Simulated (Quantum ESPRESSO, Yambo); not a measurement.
# KF (Pm-3m): G0W0 with Yambo, start to end, part 3 of 3

Wanted: ground state, empty states, screening and self-energy for KF (Pm-3m).

Quantum ESPRESSO 7.5 and Yambo 5.3.0; LDA and many-body steps on it, plane waves. Known limits of the many-body steps: not at the basis limit; coarse k mesh.

So far. Step 3 (Bands along the symmetry lines): The gap is 5.937 eV, as in the run before at this level. Step 4 (Empty states on the mesh, 4×4×4 mesh, 86 bands): On this mesh the gap is 5.937 eV.

## Step 6: Screening and self-energy, 4×4×4 mesh, 86 bands, screening to 129.3 eV

G0W0 replaces the xc potential by the self-energy, built once from these orbitals. Only a window of levels is corrected, while the sums run over the empty bands that the input names.

This step: G0W0 on LDA, plane waves, norm-conserving pseudopotentials.

File gw1.in:

```
HF_and_locXC
gw0
dyson
ppa
em1d
rim_cut
RandQpts= 1000000
RandGvec= 1 RL
EXXRLvcs= 72 Ry
VXCRLvcs= 288 Ry
Chimod= "HARTREE"
% BndsRnXp
 1 | 86 |
%
NGsBlkXp= 9.5 Ry
% LongDrXp
 1 | 1 | 1 |
%
% GbndRnge
 1 | 86 |
%
DysSolver= "n"
ExtendOut
PPAPntXp= 27.21138 eV
% QPkrange
 1 | 10 | 6 | 14 |
%
```

Command:

```sh
$ OMP_NUM_THREADS=1 mpirun -n 4 yambo -F gw1.in -J gw1 -C gw1 > gw1.log
```

What it wrote:

```text
 Yambo, version 5.3.0

 [02] CORE Variables Setup
 =========================

  [... cell, symmetries and grids as in the set-up ...]

  [02.05] Energies & Occupations
  ==============================

  [X] === General ===
  [X] Electronic Temperature                        :  0.000000  0.000000 [eV K]
  [X] Bosonic    Temperature                        :  0.000000  0.000000 [eV K]
  [X] Finite Temperature mode                       : no
  [X] El. density                                   :  0.46226E+24 [cm-3]
  [X] Fermi Level                                   :  2.301472 [eV]

  [X] === Gaps and Widths ===
  [X] Conduction Band Min                           :  5.936781 [eV]
  [X] Valence Band Max                              :  0.000000 [eV]
  [X] Filled Bands                                  :   8
  [X] Empty Bands                                   :    9   86
  [X] Direct Gap                                    :  5.987433 [eV]
  [X] Direct Gap localized at k                     :  1
  [X] Indirect Gap                                  :  5.936781 [eV]
  [X] Indirect Gap between kpts                     :   6   1
  [X] Last valence band width                       :  1.073400 [eV]
  [X] 1st conduction band width                     :  4.345878 [eV]

 [03] Transferred momenta grid and indexing
 ==========================================

 IBZ Q-points                                      :  10
 BZ  Q-points                                      :   64

 K/Q-points units:
 rlu = crystal or reduced units; cc = cartesian coordinates; iku = interal k-units

 Q [ 1]         [rlu]:  0.000000  0.000000  0.000000
 Q [ 2]         [rlu]:  0.000000  0.000000  0.250000
 Q [ 3]         [rlu]:  0.000000  0.000000 -0.500000
 Q [ 4]         [rlu]:  0.000000  0.250000  0.250000
 Q [ 5]         [rlu]:  0.000000  0.250000 -0.500000
 Q [ 6]         [rlu]:  0.000000 -0.500000 -0.500000
 Q [ 7]         [rlu]:  0.250000  0.250000  0.250000
 Q [ 8]         [rlu]:  0.250000  0.250000 -0.500000
 Q [ 9]         [rlu]:  0.250000 -0.500000 -0.500000
 Q [10]         [rlu]: -0.500000 -0.500000 -0.500000

 [04] Coloumb potential Random Integration (RIM)
 ===============================================

  [04.01] RIM initialization
  ==========================

  * Diagonal components only detected *

  8 x (sBL volume)        :  0.132745 [a.u.]
  sBZ random points       :  1000000
  Points outside the sBZ  :   7992674
  RL volume               :  1.061959 [a.u.]
  Integrated volume       :  1.062933 [a.u.]

  [04.02] RIM integrals
  =====================

  Gamma point sphere radius             :  0.092532 [a.u.]
  Points outside the sphere             :   799758
  [Int_sBZ(q=0) 1/q^2]*(Vol_sBZ)^(-1/3) =:  7.677921
                                 should be <:  7.795600

  Summary of Coulomb integrals for non-metallic bands |Q|[au] RIM/Bare

  Q [1] 0.100000E-4 0.984904 * Q [2] 0.255060 1.050352
  Q [4] 0.360710 1.048056 * Q [7] 0.441777 1.034451
  Q [3] 0.510120 1.019613 * Q [5] 0.570332 1.017752
  Q [8] 0.624767 1.015471 * Q [6] 0.721419 1.012155
  Q [9] 0.765181 1.010963 * Q [10] 0.883554 1.008585

 [05] Dipoles
 ============

  [05.01] Setup: observables and procedures
  =========================================

 [06] Dynamic Dielectric Matrix (PPA)
 ====================================

 [WR./gw1//ndb.pp]---------------------------------------------------------------
  Brillouin Zone Q/K grids (IBZ/BZ)                :   10   64   10   64
  RL vectors                                       :   3191 [WF]
  Coulomb cutoff potential                         : none
  Electronic Temperature                           :  0.000000 [K]
  Bosonic    Temperature                           :  0.000000 [K]
  PPA    diel. fun.  energies                      : Slater exchange(X)+Perdew & Wang(C)
  wavefunctions                                    : Slater exchange(X)+Perdew & Wang(C)
  Global Gauge                                     : length
  X matrix size                                    :  147
  X band range                                     :    1   86
  X e/h energy range                               : -1.000000 -1.000000 [eV]
  X Time ordering                                  : R
  X Hxc Kernel                                     : HARTREE
  X Drude frequency                                :  0.000000  0.000000
  X poles                                          :  100.0000 [o/o]
  RL vectors in the sum                            :   3191
  [r,Vnl] included                                 : yes
  Field direction                                  :  0.577350E-5  0.577350E-5  0.577350E-5
  BZ energy Double Grid                            : no
  BZ energy DbGd points                            : 0
  BZ Q point size factor                           : -1.000000
  X Optical Averaged directions                    : none

 [07] Local Exchange-Correlation + Non-Local Fock
 ================================================

 [VXC] Plane waves :  19309
 [EXS] Plane waves :  2517

 QP @ state[ 1 ] K range:   1  10
 QP @ state[ 1 ] b range:   6  14

 [xc] Functional : Slater exchange(X)+Perdew & Wang(C)
 [xc] LIBXC used to calculate xc functional
  PP Number of Atomic Species                      :  2
  NLCC RL compoments                               :  19309
  PP Number of Atomic Species                      :  2
  NLCC RL compoments                               :  19309

 [xc] E_xc :  -8.808818 [Ha]
      E_xc :  -17.61764 [Ry]

  Local XC kind (lXC) : Slater exchange(X)+Perdew & Wang(C)
  Non-Local XC kind (nlXC) : Hartree-Fock

  Corrections @ K [1] :  [eV]
 <6|nlXC|6> = -29.40530  0.10971E-16 <6|lXC|6> = -21.74706  0.37765E-15
 <7|nlXC|7> = -29.40519 -0.11176E-16 <7|lXC|7> = -21.74706  0.18882E-15
 <8|nlXC|8> = -29.40522 -0.23919E-16 <8|lXC|8> = -21.74705 -0.37763E-15
 <9|nlXC|9> = -5.014270 -0.56517E-18 <9|lXC|9> = -10.04594 -0.32863E-19
 <10|nlXC|10> = -4.767578  0.18537E-18 <10|lXC|10> = -10.75951  0.41857E-19
 <11|nlXC|11> = -4.767578 -0.16656E-18 <11|lXC|11> = -10.75951 -0.79550E-19
 <12|nlXC|12> = -7.176607  0.13252E-17 <12|lXC|12> = -15.08762  0.23520E-16
 <13|nlXC|13> = -7.176629  0.10317E-17 <13|lXC|13> = -15.08762  0.18882E-15
 <14|nlXC|14> = -7.176502 -0.56978E-18 <14|lXC|14> = -15.08762 -0.75523E-15

  Corrections @ K [2] :  [eV]
 <6|nlXC|6> = -27.54351 -0.65856E-17 <6|lXC|6> = -20.08776  0.70810E-16
[...]
Corrections @ K [3] :  [eV]
[...]
Corrections @ K [4] :  [eV]
[...]
Corrections @ K [5] :  [eV]
[...]
[... 4 further k-points ...]
  Corrections @ K [10] :  [eV]
[...]
<10|nlXC|10> = -8.287485 -0.39256E-18 <10|lXC|10> = -14.50346  0.47205E-16
 <11|nlXC|11> = -8.287431 -0.11858E-17 <11|lXC|11> = -14.50346 -0.11797E-15
 <12|nlXC|12> = -3.837293 -0.35495E-18 <12|lXC|12> = -9.866008  0.11318E-20
 <13|nlXC|13> = -3.837248  0.67528E-19 <13|lXC|13> = -9.866010  0.63828E-20
 <14|nlXC|14> = -3.837137 -0.57673E-19 <14|lXC|14> = -9.866009  0.11737E-16

  [07.01] Hartree-Fock occupations report
  =======================================

  [Hartree-Fock] === General ===
  [Hartree-Fock] Electronic Temperature             :  0.000000  0.000000 [eV K]
  [Hartree-Fock] Bosonic    Temperature             :  0.000000  0.000000 [eV K]
  [Hartree-Fock] Finite Temperature mode            : no
  [Hartree-Fock] El. density                        :  0.46226E+24 [cm-3]
  [Hartree-Fock] Fermi Level                        :  2.301472 [eV]

  [Hartree-Fock] === Gaps and Widths ===
  [Hartree-Fock] Conduction Band Min                :  10.96845 [eV]
  [Hartree-Fock] Valence Band Max                   : -7.708076 [eV]
  [Hartree-Fock] Filled Bands                       :   8
  [Hartree-Fock] Empty Bands                        :    9   86
  [Hartree-Fock] Direct Gap                         :  18.67726 [eV]
  [Hartree-Fock] Direct Gap localized at k          :  1
  [Hartree-Fock] Indirect Gap                       :  18.67652 [eV]
  [Hartree-Fock] Indirect Gap between kpts          :   6   1
  [Hartree-Fock] Last valence band width            :  0.909409 [eV]
  [Hartree-Fock] 1st conduction band width          :  5.530395 [eV]

 [08] Dyson equation: Newton solver
 ==================================

  [08.01] G0W0 (W PPA)
  ====================

  [  GW  ] Bands range     :    1   86
  [GW/PPA] G damping       :  0.100000 [eV]

  QP @ state[ 1 ] K range:   1  10
  QP @ state[ 1 ] b range:   6  14

   Sc/G bands                                       :    1   86
   Sc/G damping                                     :  0.100000 ev
   Sc bands terminator                              : no
   Sx RL components                                 :  2517

   QP @ state[ 1 ] K range                          :   1  10
   QP @ state[ 1 ] b range                          :   6  14
   GF energies kind                                 : Slater exchange(X)+Perdew & Wang(C)
   GF WF`s kind                                     : Slater exchange(X)+Perdew & Wang(C)
   Xs energies kind                                 : Slater exchange(X)+Perdew & Wang(C)
   Xs WF`s kind                                     : Slater exchange(X)+Perdew & Wang(C)

 [11] Game Over & Game summary
```

This step gave:

| Property | Result |
| --- | --- |
| G0W0 gap on the mesh | 9.863 eV |
| starting gap on the mesh | 5.937 eV |
| k of the valence top | 0, -0.5, -0.5 |
| k of the conduction bottom | 0, 0, 0 |
| least direct G0W0 gap on the computed points | 9.927 eV |
| Z at the valence top | 0.8050 |
| Z at the conduction bottom | 0.8888 |

The gap on the mesh goes from 5.94 eV to 9.86 eV, a correction of +3.93 eV.

Limits: finite bands, cutoff and mesh; coarse k mesh. v1 is the top filled band, c1 the lowest empty one. Levels before and after the correction, in eV, zero at the valence-band top of each column:

```csv
,conduction bottom,valence top
Kohn-Sham,5.94,0.00
G0W0,9.86,0.00
```

```csv
,level,energy (eV)
Kohn-Sham,Γ v3-v1,-0.051
Kohn-Sham,Γ c1,5.937
Kohn-Sham,Γ c2-c3,8.114
Kohn-Sham,Γ c4,13.702
Kohn-Sham,(0 -0.5 -0.5) v3-v2,-0.622
Kohn-Sham,(0 -0.5 -0.5) v1,0.000
Kohn-Sham,(0 -0.5 -0.5) c1,8.292
Kohn-Sham,(0 -0.5 -0.5) c2,8.758
Kohn-Sham,(0 -0.5 -0.5) c3-c4,11.753
G0W0,Γ v3-v1,-0.064
G0W0,Γ c1,9.863
G0W0,Γ c2-c3,12.815
G0W0,Γ c4,19.494
G0W0,(0 -0.5 -0.5) v3-v2,-0.760
G0W0,(0 -0.5 -0.5) v1,0.000
G0W0,(0 -0.5 -0.5) c1,12.880
G0W0,(0 -0.5 -0.5) c2,13.372
G0W0,(0 -0.5 -0.5) c3-c4,17.079
```

## Step 7: Where the time went

Times are wall times on the hardware named with each run, good to a factor of about two.

```csv
step,time,memory (GiB)
ground state,3.3 s,0.21
bands along the symmetry lines,2.9 s,0.19
empty states on the mesh,4.9 s,0.25
```

## Step 8: What came out

```
LDA gap              : 5.94 eV, indirect
G0W0 gap on the mesh : 9.86 eV
GW settings          : 4×4×4 mesh, 86 bands, screening to 129.3 eV, Godby-Needs plasmon pole
known limits         : not at the basis limit; coarse k mesh
```

In words: G0W0 moves the gap on the mesh from 5.94 eV to 9.86 eV (+3.93 eV), with Z of 0.80 and 0.89 at the edges. The dearest step here is «screening and self-energy». Bands and cutoff are finite, so the gap is not at the basis limit. The miss can reach some tenths of an eV and take either sign; the mesh is an error of its own. The 4×4×4 mesh is coarse for this cell, which bears on the long-range parts of exchange and screening.

[Paths, hosts, dates, memory and timing lines, banners, echoed tables and standing remarks are left out of the program output.]

[Logs are printed without paths, hosts, clocks, repeated set-up lines and the standing remarks that a program may print on its own settings, such as how far it seeks lower states.]

[Runs of the session that timed out or met a known fault of the program may be left out.]

[Hosts, paths, dates, database ids (printed as entryN), source tags and the programs' standing remarks are cut or masked in the printed files.]
